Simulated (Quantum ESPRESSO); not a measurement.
# Carriers in BAs, part 4 of 5

How do electrons and holes move in BAs? Find the band edges, their curvature and the transport coefficients against doping.

Quantum ESPRESSO 7.5; DFT LDA, scalar-relativistic, plane waves, GBRV ultrasoft pseudopotentials.

So far. Step 2 (A first look on a coarse mesh): The cell starts stretched (-5.9 GPa), and the mesh shows a gap of 1.08 eV. Step 4 (Ground state): At this level the gap is 1.08 eV on the k-mesh of the self-consistent run, which can miss the band edges. The relaxed cell has a = 3.341, c = 5.531 Å (conventional setting).

### 5. Band mesh and path

Transport needs the bands over the whole zone. They are solved at fixed density on 24×24×10 points, with empty bands.

nscf.in

```
&CONTROL
  verbosity = 'high'
  calculation = 'nscf'
  prefix      = 'x'
  outdir      = './tmp'
  pseudo_dir  = './pseudo'
/
&SYSTEM
  nbnd = 18
  ibrav       = 0
  nat         = 4
  ntyp        = 2
  ecutwfc     = 40.0
  ecutrho     = 240.0
  occupations = 'fixed'
/
&ELECTRONS
  diago_full_acc = .true.
  diago_thr_init = 1.0d-9
  conv_thr         = 1.0d-12
  mixing_beta      = 0.7
  electron_maxstep = 100
/
ATOMIC_SPECIES
 B      10.8100  B.upf
 As     74.9216  As.upf
CELL_PARAMETERS angstrom
     3.340624237    0.000000000    0.000000000
    -1.670312119    2.893065454    0.000000000
     0.000000000    0.000000000    5.531452356
ATOMIC_POSITIONS crystal
 B      0.333333333   0.666666667   0.374548371
 B      0.666666667   0.333333333   0.874548371
 As     0.333333333   0.666666667   0.000450629
 As     0.666666667   0.333333333   0.500450629
K_POINTS automatic
 24 24 10 0 0 0
```

The run is started by

```console
$ OMP_NUM_THREADS=1 mpirun -n 4 pw.x -nk 4 -in nscf.in > nscf.out
```

The program printed:

```text
[banner, memory and clock lines left out]
Program PWSCF v.7.5

     Atomic positions and unit cell read from directory:
     ./tmp/x.save/

     Message from routine setup:
     using ibrav=0 with symmetry is DISCOURAGED, use correct ibrav instead

     G-vector sticks info

     bravais-lattice index     =            0
     lattice parameter (alat)  =       6.3129  a.u.
     unit-cell volume          =     360.7627 (a.u.)^3
     number of atoms/cell      =            4
     number of atomic types    =            2
     number of electrons       =        16.00
     number of Kohn-Sham states=           18
     kinetic-energy cutoff     =      40.0000  Ry
     charge density cutoff     =     240.0000  Ry
     Exchange-correlation= SLA  PZ   NOGX NOGC
                           (   1   1   0   0   0   0   0)

     celldm(1)=   6.312865  celldm(2)=   0.000000  celldm(3)=   0.000000
     celldm(4)=   0.000000  celldm(5)=   0.000000  celldm(6)=   0.000000

     crystal axes: (cart. coord. in units of alat)
               a(1) = (   1.000000   0.000000   0.000000 )
               a(2) = (  -0.500000   0.866025   0.000000 )
               a(3) = (   0.000000   0.000000   1.655814 )

     reciprocal axes: (cart. coord. in units 2 pi/alat)
               b(1) = (  1.000000  0.577350 -0.000000 )
               b(2) = (  0.000000  1.154701  0.000000 )
               b(3) = (  0.000000 -0.000000  0.603933 )

     PseudoPot. # 1 for B  read from file:
     ./pseudo/B.upf
     Pseudo is Ultrasoft + core correction, Zval =  3.0
     Using radial grid of  781 points,  4 beta functions with:
                l(1) =   0
                l(2) =   0
                l(3) =   1
                l(4) =   1
     Q(r) pseudized with  8 coefficients,  rinner =    1.100   1.100   1.100

     PseudoPot. # 2 for As read from file:
     ./pseudo/As.upf
     Pseudo is Ultrasoft + core correction, Zval =  5.0
     Using radial grid of  875 points,  6 beta functions with:
                l(1) =   0
                l(2) =   0
                l(3) =   1
                l(4) =   1
                l(5) =   2
                l(6) =   2
     Q(r) pseudized with  8 coefficients,  rinner =    1.300   1.300   1.300
                                                       1.300   1.300

     atomic species   valence    mass     pseudopotential
     B                 3.00    10.81000     B ( 1.00)
     As                5.00    74.92160     As( 1.00)

     12 Sym. Ops. (no inversion) found ( 6 have fractional translation)

   Cartesian axes

     site n.     atom                  positions (alat units)
         1        B      tau(   1) = (  -0.0000000   0.5773503   0.6201824  )
         2        B      tau(   2) = (   0.5000000   0.2886751   1.4480894  )
         3        As     tau(   3) = (  -0.0000000   0.5773503   0.0007462  )
         4        As     tau(   4) = (   0.5000000   0.2886751   0.8286532  )

   Crystallographic axes

     site n.     atom                  positions (cryst. coord.)
         1        B      tau(   1) = (  0.3333333  0.6666667  0.3745484  )
         2        B      tau(   2) = (  0.6666667  0.3333333  0.8745484  )
         3        As     tau(   3) = (  0.3333333  0.6666667  0.0004506  )
         4        As     tau(   4) = (  0.6666667  0.3333333  0.5004506  )

     number of k points=   366
                       cart. coord. in units 2pi/alat
        k(    1) = (   0.0000000   0.0000000   0.0000000), wk =   0.0003472
        k(    2) = (   0.0000000   0.0000000   0.0603933), wk =   0.0006944
        k(    3) = (   0.0000000   0.0000000   0.1207865), wk =   0.0006944
        k(    4) = (   0.0000000   0.0000000   0.1811798), wk =   0.0006944
        k(    5) = (   0.0000000   0.0000000   0.2415730), wk =   0.0006944
        k(    6) = (   0.0000000   0.0000000  -0.3019663), wk =   0.0003472
        [...]

                       cryst. coord.
        k(    1) = (   0.0000000   0.0000000   0.0000000), wk =   0.0003472
        k(    2) = (   0.0000000   0.0000000   0.1000000), wk =   0.0006944
        k(    3) = (   0.0000000   0.0000000   0.2000000), wk =   0.0006944
        k(    4) = (   0.0000000   0.0000000   0.3000000), wk =   0.0006944
        k(    5) = (   0.0000000   0.0000000   0.4000000), wk =   0.0006944
        k(    6) = (   0.0000000   0.0000000  -0.5000000), wk =   0.0003472
        [...]

     Dense  grid:    22647 G-vectors     FFT dimensions: (  32,  32,  54)

     Smooth grid:    12325 G-vectors     FFT dimensions: (  25,  25,  48)

     Dynamical RAM for                 wfc:       0.42 MB

     Dynamical RAM for     wfc (w. buffer):       0.42 MB

     Dynamical RAM for           str. fact:       0.69 MB

     Dynamical RAM for           local pot:       0.00 MB

     Dynamical RAM for          nlocal pot:       1.22 MB

     Dynamical RAM for                qrad:       2.49 MB

     Dynamical RAM for          rho,v,vnew:       2.30 MB

     Dynamical RAM for           G-vectors:       1.39 MB

     Dynamical RAM for          h,s,v(r/c):       0.06 MB

     Dynamical RAM for          <psi|beta>:       0.01 MB

     Dynamical RAM for                 psi:       0.85 MB

     Dynamical RAM for                hpsi:       0.85 MB

     Dynamical RAM for                spsi:       0.85 MB

     Dynamical RAM for      wfcinit/wfcrot:       0.85 MB

     Dynamical RAM for           addusdens:      16.50 MB

     The potential is recalculated from file :
     ./tmp/x.save/charge-density

     Starting wfcs are   16 randomized atomic wfcs +    2 random wfcs

     Band Structure Calculation
     Davidson diagonalization with overlap

     Computing kpt #:     1  of    92 on this pool

     Computing kpt #:     2  of    92 on this pool

     Computing kpt #:     3  of    92 on this pool

     Computing kpt #:     4  of    92 on this pool

     Computing kpt #:     5  of    92 on this pool

     Computing kpt #:     6  of    92 on this pool

     Computing kpt #:     7  of    92 on this pool

     Computing kpt #:     8  of    92 on this pool

     Computing kpt #:     9  of    92 on this pool

     Computing kpt #:    10  of    92 on this pool

     Computing kpt #:    11  of    92 on this pool

     Computing kpt #:    12  of    92 on this pool

     Computing kpt #:    13  of    92 on this pool

     Computing kpt #:    14  of    92 on this pool

     Computing kpt #:    15  of    92 on this pool

     Computing kpt #:    16  of    92 on this pool

[...]
Computing kpt #:    85  of    92 on this pool

     Computing kpt #:    86  of    92 on this pool

     Computing kpt #:    87  of    92 on this pool

     Computing kpt #:    88  of    92 on this pool

     Computing kpt #:    89  of    92 on this pool

     Computing kpt #:    90  of    92 on this pool

     Computing kpt #:    91  of    92 on this pool

     Computing kpt #:    92  of    92 on this pool

     ethr =  1.00E-09,  avg # of iterations = 50.1

     End of band structure calculation

          k = 0.0000 0.0000 0.0000 (  1521 PWs)   bands (ev):

    -6.9553  -4.1094  -0.2811   6.7501   6.7501   8.4792   8.8747   8.8747
    11.1497  11.5978  11.5978  11.9757  14.1845  14.6425  14.6425  17.6073
    18.8184  18.8184

          k = 0.0000 0.0000 0.0604 (  1539 PWs)   bands (ev):

    -6.9143  -4.2629  -0.0456   6.7855   6.7855   8.0602   8.7845   8.7845
    11.1784  11.6861  11.6861  12.1569  14.2962  14.5448  14.5448  17.6720
    18.9481  18.9481

          k = 0.0000 0.0000 0.1208 (  1569 PWs)   bands (ev):

    -6.7918  -4.6364   0.5729   6.8909   6.8909   7.0997   8.5493   8.5493
    11.2637  11.9213  11.9213  12.3402  14.2796  14.2796  14.7319  17.8495
    18.8400  19.3303

          k = 0.0000 0.0000 0.1812 (  1551 PWs)   bands (ev):

    -6.5893  -5.0921   1.4336   5.9426   7.0630   7.0630   8.2365   8.2365
    11.4033  12.2500  12.2500  12.2704  13.9071  13.9071  15.4773  18.1207
    18.4119  19.9459

     [... levels at further points cut ...]
          k = 0.3333 0.5774-0.3020 (  1524 PWs)   bands (ev):

    -2.9474  -2.9474   0.2836   0.2836   2.5994   2.5994   5.9977   5.9977
    11.6369  11.6369  13.6951  13.6951  16.2584  16.2584  18.2247  18.2247
    18.5828  18.5828

     highest occupied, lowest unoccupied level (ev):     8.8747    9.9178

     XML data file, pseudopotentials, collected wavefunctions
```

Run time: 38 s. Hardware: 4 MPI ranks of Arm Neoverse V2, shared host; peak memory 0.08 GiB; 2.5 min of CPU time.

Numbers from this step:

| Item | Value |
| --- | --- |
| gap on the band mesh | 1.043 eV |

### 6. Bands along a path

The levels are followed along a path through the zone.

A path through the symmetry points, for the eye.

bands.in, as its differences from nscf.in of step 5:

```diff
@@ -2,3 +2,3 @@
   verbosity = 'high'
-  calculation = 'nscf'
+  calculation = 'bands'
   prefix      = 'x'
@@ -35,3 +35,12 @@
  As     0.666666667   0.333333333   0.500450629
-K_POINTS automatic
- 24 24 10 0 0 0
+K_POINTS crystal
+ 75
+   0.000000000  0.000000000  0.000000000 1
+   0.062500000  0.000000000  0.000000000 1
+   0.125000000  0.000000000  0.000000000 1
+   0.187500000  0.000000000  0.000000000 1
+   0.250000000  0.000000000  0.000000000 1
+   0.312500000  0.000000000  0.000000000 1
+   0.375000000  0.000000000  0.000000000 1
+   0.437500000  0.000000000  0.000000000 1
+      [... 67 more points cut here ...]
```

The run is started by

```console
$ OMP_NUM_THREADS=1 mpirun -n 4 pw.x -nk 4 -in bands.in > bands.out
```

The program printed:

```text
[banner, memory and clock lines left out]
Program PWSCF v.7.5

     Atomic positions and unit cell read from directory:
     ./tmp/x.save/

     Message from routine setup:
     using ibrav=0 with symmetry is DISCOURAGED, use correct ibrav instead

     G-vector sticks info

     bravais-lattice index     =            0
     lattice parameter (alat)  =       6.3129  a.u.
     unit-cell volume          =     360.7627 (a.u.)^3
     number of atoms/cell      =            4
     number of atomic types    =            2
     number of electrons       =        16.00
     number of Kohn-Sham states=           18
     kinetic-energy cutoff     =      40.0000  Ry
     charge density cutoff     =     240.0000  Ry
     Exchange-correlation= SLA  PZ   NOGX NOGC
                           (   1   1   0   0   0   0   0)

     celldm(1)=   6.312865  celldm(2)=   0.000000  celldm(3)=   0.000000
     celldm(4)=   0.000000  celldm(5)=   0.000000  celldm(6)=   0.000000

     crystal axes: (cart. coord. in units of alat)
               a(1) = (   1.000000   0.000000   0.000000 )
               a(2) = (  -0.500000   0.866025   0.000000 )
               a(3) = (   0.000000   0.000000   1.655814 )

     reciprocal axes: (cart. coord. in units 2 pi/alat)
               b(1) = (  1.000000  0.577350 -0.000000 )
               b(2) = (  0.000000  1.154701  0.000000 )
               b(3) = (  0.000000 -0.000000  0.603933 )

     PseudoPot. # 1 for B  read from file:
     ./pseudo/B.upf
     Pseudo is Ultrasoft + core correction, Zval =  3.0
     Using radial grid of  781 points,  4 beta functions with:
                l(1) =   0
                l(2) =   0
                l(3) =   1
                l(4) =   1
     Q(r) pseudized with  8 coefficients,  rinner =    1.100   1.100   1.100

     PseudoPot. # 2 for As read from file:
     ./pseudo/As.upf
     Pseudo is Ultrasoft + core correction, Zval =  5.0
     Using radial grid of  875 points,  6 beta functions with:
                l(1) =   0
                l(2) =   0
                l(3) =   1
                l(4) =   1
                l(5) =   2
                l(6) =   2
     Q(r) pseudized with  8 coefficients,  rinner =    1.300   1.300   1.300
                                                       1.300   1.300

     atomic species   valence    mass     pseudopotential
     B                 3.00    10.81000     B ( 1.00)
     As                5.00    74.92160     As( 1.00)

     12 Sym. Ops. (no inversion) found ( 6 have fractional translation)

   Cartesian axes

     site n.     atom                  positions (alat units)
         1        B      tau(   1) = (  -0.0000000   0.5773503   0.6201824  )
         2        B      tau(   2) = (   0.5000000   0.2886751   1.4480894  )
         3        As     tau(   3) = (  -0.0000000   0.5773503   0.0007462  )
         4        As     tau(   4) = (   0.5000000   0.2886751   0.8286532  )

   Crystallographic axes

     site n.     atom                  positions (cryst. coord.)
         1        B      tau(   1) = (  0.3333333  0.6666667  0.3745484  )
         2        B      tau(   2) = (  0.6666667  0.3333333  0.8745484  )
         3        As     tau(   3) = (  0.3333333  0.6666667  0.0004506  )
         4        As     tau(   4) = (  0.6666667  0.3333333  0.5004506  )

     number of k points=    75
                       cart. coord. in units 2pi/alat
        k(    1) = (   0.0000000   0.0000000   0.0000000), wk =   0.0266667
        k(    2) = (   0.0625000   0.0360844   0.0000000), wk =   0.0266667
        k(    3) = (   0.1250000   0.0721688   0.0000000), wk =   0.0266667
        k(    4) = (   0.1875000   0.1082532   0.0000000), wk =   0.0266667
        k(    5) = (   0.2500000   0.1443376   0.0000000), wk =   0.0266667
        k(    6) = (   0.3125000   0.1804220   0.0000000), wk =   0.0266667
        [...]

                       cryst. coord.
        k(    1) = (   0.0000000   0.0000000   0.0000000), wk =   0.0266667
        k(    2) = (   0.0625000   0.0000000   0.0000000), wk =   0.0266667
        k(    3) = (   0.1250000   0.0000000   0.0000000), wk =   0.0266667
        k(    4) = (   0.1875000   0.0000000   0.0000000), wk =   0.0266667
        k(    5) = (   0.2500000   0.0000000   0.0000000), wk =   0.0266667
        k(    6) = (   0.3125000  -0.0000000   0.0000000), wk =   0.0266667
        [...]

     Dense  grid:    22647 G-vectors     FFT dimensions: (  32,  32,  54)

     Smooth grid:    12325 G-vectors     FFT dimensions: (  25,  25,  48)

     Dynamical RAM for                 wfc:       0.42 MB

     Dynamical RAM for     wfc (w. buffer):       0.42 MB

     Dynamical RAM for           str. fact:       0.69 MB

     Dynamical RAM for           local pot:       0.00 MB

     Dynamical RAM for          nlocal pot:       1.22 MB

     Dynamical RAM for                qrad:       2.49 MB

     Dynamical RAM for          rho,v,vnew:       2.30 MB

     Dynamical RAM for           G-vectors:       1.39 MB

     Dynamical RAM for          h,s,v(r/c):       0.06 MB

     Dynamical RAM for          <psi|beta>:       0.01 MB

     Dynamical RAM for                 psi:       0.85 MB

     Dynamical RAM for                hpsi:       0.85 MB

     Dynamical RAM for                spsi:       0.85 MB

     Dynamical RAM for      wfcinit/wfcrot:       0.85 MB

     Dynamical RAM for           addusdens:      16.50 MB

     The potential is recalculated from file :
     ./tmp/x.save/charge-density

     Starting wfcs are   16 randomized atomic wfcs +    2 random wfcs

     Band Structure Calculation
     Davidson diagonalization with overlap

     Computing kpt #:     1  of    19 on this pool

     Computing kpt #:     2  of    19 on this pool

     Computing kpt #:     3  of    19 on this pool

     Computing kpt #:     4  of    19 on this pool

     Computing kpt #:     5  of    19 on this pool

     Computing kpt #:     6  of    19 on this pool

     Computing kpt #:     7  of    19 on this pool

     Computing kpt #:     8  of    19 on this pool

     Computing kpt #:     9  of    19 on this pool

     Computing kpt #:    10  of    19 on this pool

     Computing kpt #:    11  of    19 on this pool

     Computing kpt #:    12  of    19 on this pool

     Computing kpt #:    13  of    19 on this pool

     Computing kpt #:    14  of    19 on this pool

     Computing kpt #:    15  of    19 on this pool

     Computing kpt #:    16  of    19 on this pool

     Computing kpt #:    17  of    19 on this pool

     Computing kpt #:    18  of    19 on this pool

     Computing kpt #:    19  of    19 on this pool

     ethr =  1.00E-09,  avg # of iterations = 48.4

     End of band structure calculation

          k = 0.0000 0.0000 0.0000 (  1521 PWs)   bands (ev):

    -6.9553  -4.1094  -0.2811   6.7501   6.7501   8.4792   8.8747   8.8747
    11.1497  11.5978  11.5978  11.9757  14.1845  14.6425  14.6425  17.6073
    18.8184  18.8184

          k = 0.0625 0.0361 0.0000 (  1541 PWs)   bands (ev):

    -6.8968  -4.0570  -0.2306   6.2857   6.6094   8.3753   8.4738   8.7481
    11.3108  11.7373  11.7855  12.0542  14.3557  14.7864  14.8714  17.7111
    18.3137  18.6731

          k = 0.1250 0.0722 0.0000 (  1557 PWs)   bands (ev):

    -6.7224  -3.9023  -0.0827   5.2489   6.2586   7.5052   8.0817   8.4257
    11.0876  12.2344  12.2520  12.6302  14.2002  15.4919  15.6292  16.9585
    18.4486  18.5881

          k = 0.1875 0.1083 0.0000 (  1553 PWs)   bands (ev):

    -6.4348  -3.6537   0.1479   4.0599   5.8253   6.3162   7.6100   8.0181
    10.8141  12.4982  12.7896  13.3640  14.0716  16.1529  16.3680  16.8538
    18.1895  18.4508

     [... levels at further points cut ...]
          k = 0.3333 0.5774 0.0000 (  1524 PWs)   bands (ev):

    -3.1334  -3.1334   1.3657   1.3657   1.6124   3.9518   3.9518   4.1931
    10.0481  15.1034  15.1034  16.4725  16.4725  16.5808  17.6783  17.6783
    19.2429  19.2429

     XML data file, pseudopotentials, collected wavefunctions
```

Run time: 8.4 s. Hardware: 4 MPI ranks; peak memory 0.08 GiB.

Electronic bands along the path, in eV, zero at the Fermi or highest occupied level of the dense run; v1 is the highest filled band, c1 the lowest empty one:

```
    point     v4     v3     v2     v1    c1    c2    c3    c4
        Γ  -2.12  -0.40   0.00   0.00  2.27  2.72  2.72  3.10
  halfway  -3.79  -3.47  -1.87  -1.26  1.68  3.94  4.33  4.43
        M  -6.30  -4.33  -4.11  -2.09  1.04  3.71  4.17  4.58
  halfway  -6.34  -5.46  -4.23  -3.50  2.09  3.34  5.50  6.08
        K  -7.26  -4.92  -4.92  -4.68  1.17  6.23  6.23  7.60
  halfway  -4.79  -4.07  -2.24  -2.10  3.02  3.49  4.32  4.74
        Γ  -2.12  -0.40   0.00   0.00  2.27  2.72  2.72  3.10
  halfway  -1.91  -1.91  -0.48  -0.48  2.45  3.20  3.20  3.46
        A  -1.29  -1.29  -1.29  -1.29  2.94  2.94  4.18  4.18
  halfway  -3.98  -3.98  -2.59  -2.59  2.34  2.34  5.01  5.01
        L  -3.44  -3.44  -3.38  -3.38  1.73  1.73  2.73  2.73
  halfway  -5.09  -5.09  -3.05  -3.05  2.51  2.51  4.24  4.24
        H  -6.28  -6.28  -2.88  -2.88  2.76  2.76  4.82  4.82
  halfway  -3.89  -3.89  -3.59  -3.59  3.48  3.48  4.82  4.82
        A  -1.29  -1.29  -1.29  -1.29  2.94  2.94  4.18  4.18
jump to L  -3.44  -3.44  -3.38  -3.38  1.73  1.73  2.73  2.73
  halfway  -5.16  -4.09  -3.31  -2.57  1.29  2.16  3.62  4.91
        M  -6.30  -4.33  -4.11  -2.09  1.04  3.71  4.17  4.58
jump to H  -6.28  -6.28  -2.88  -2.88  2.76  2.76  4.82  4.82
  halfway  -7.00  -5.27  -3.90  -3.90  2.30  4.29  4.29  7.24
        K  -7.26  -4.92  -4.92  -4.68  1.17  6.23  6.23  7.60
```

On this path the gap is indirect, 1.04 eV, with the valence top at Γ and the conduction bottom at M. The least direct gap is 2.27 eV.

(Continued in part 5 of 5.)

[Launcher and loader lines and one remark on files are left out of these logs.]

[Logs are printed without paths, hosts, clocks, repeated set-up lines and the standing remarks that a program may print on its own settings, such as how far it seeks lower states.]

[Hosts, paths, dates, database ids (printed as entryN), source tags and the programs' standing remarks are cut or masked in the printed files.]
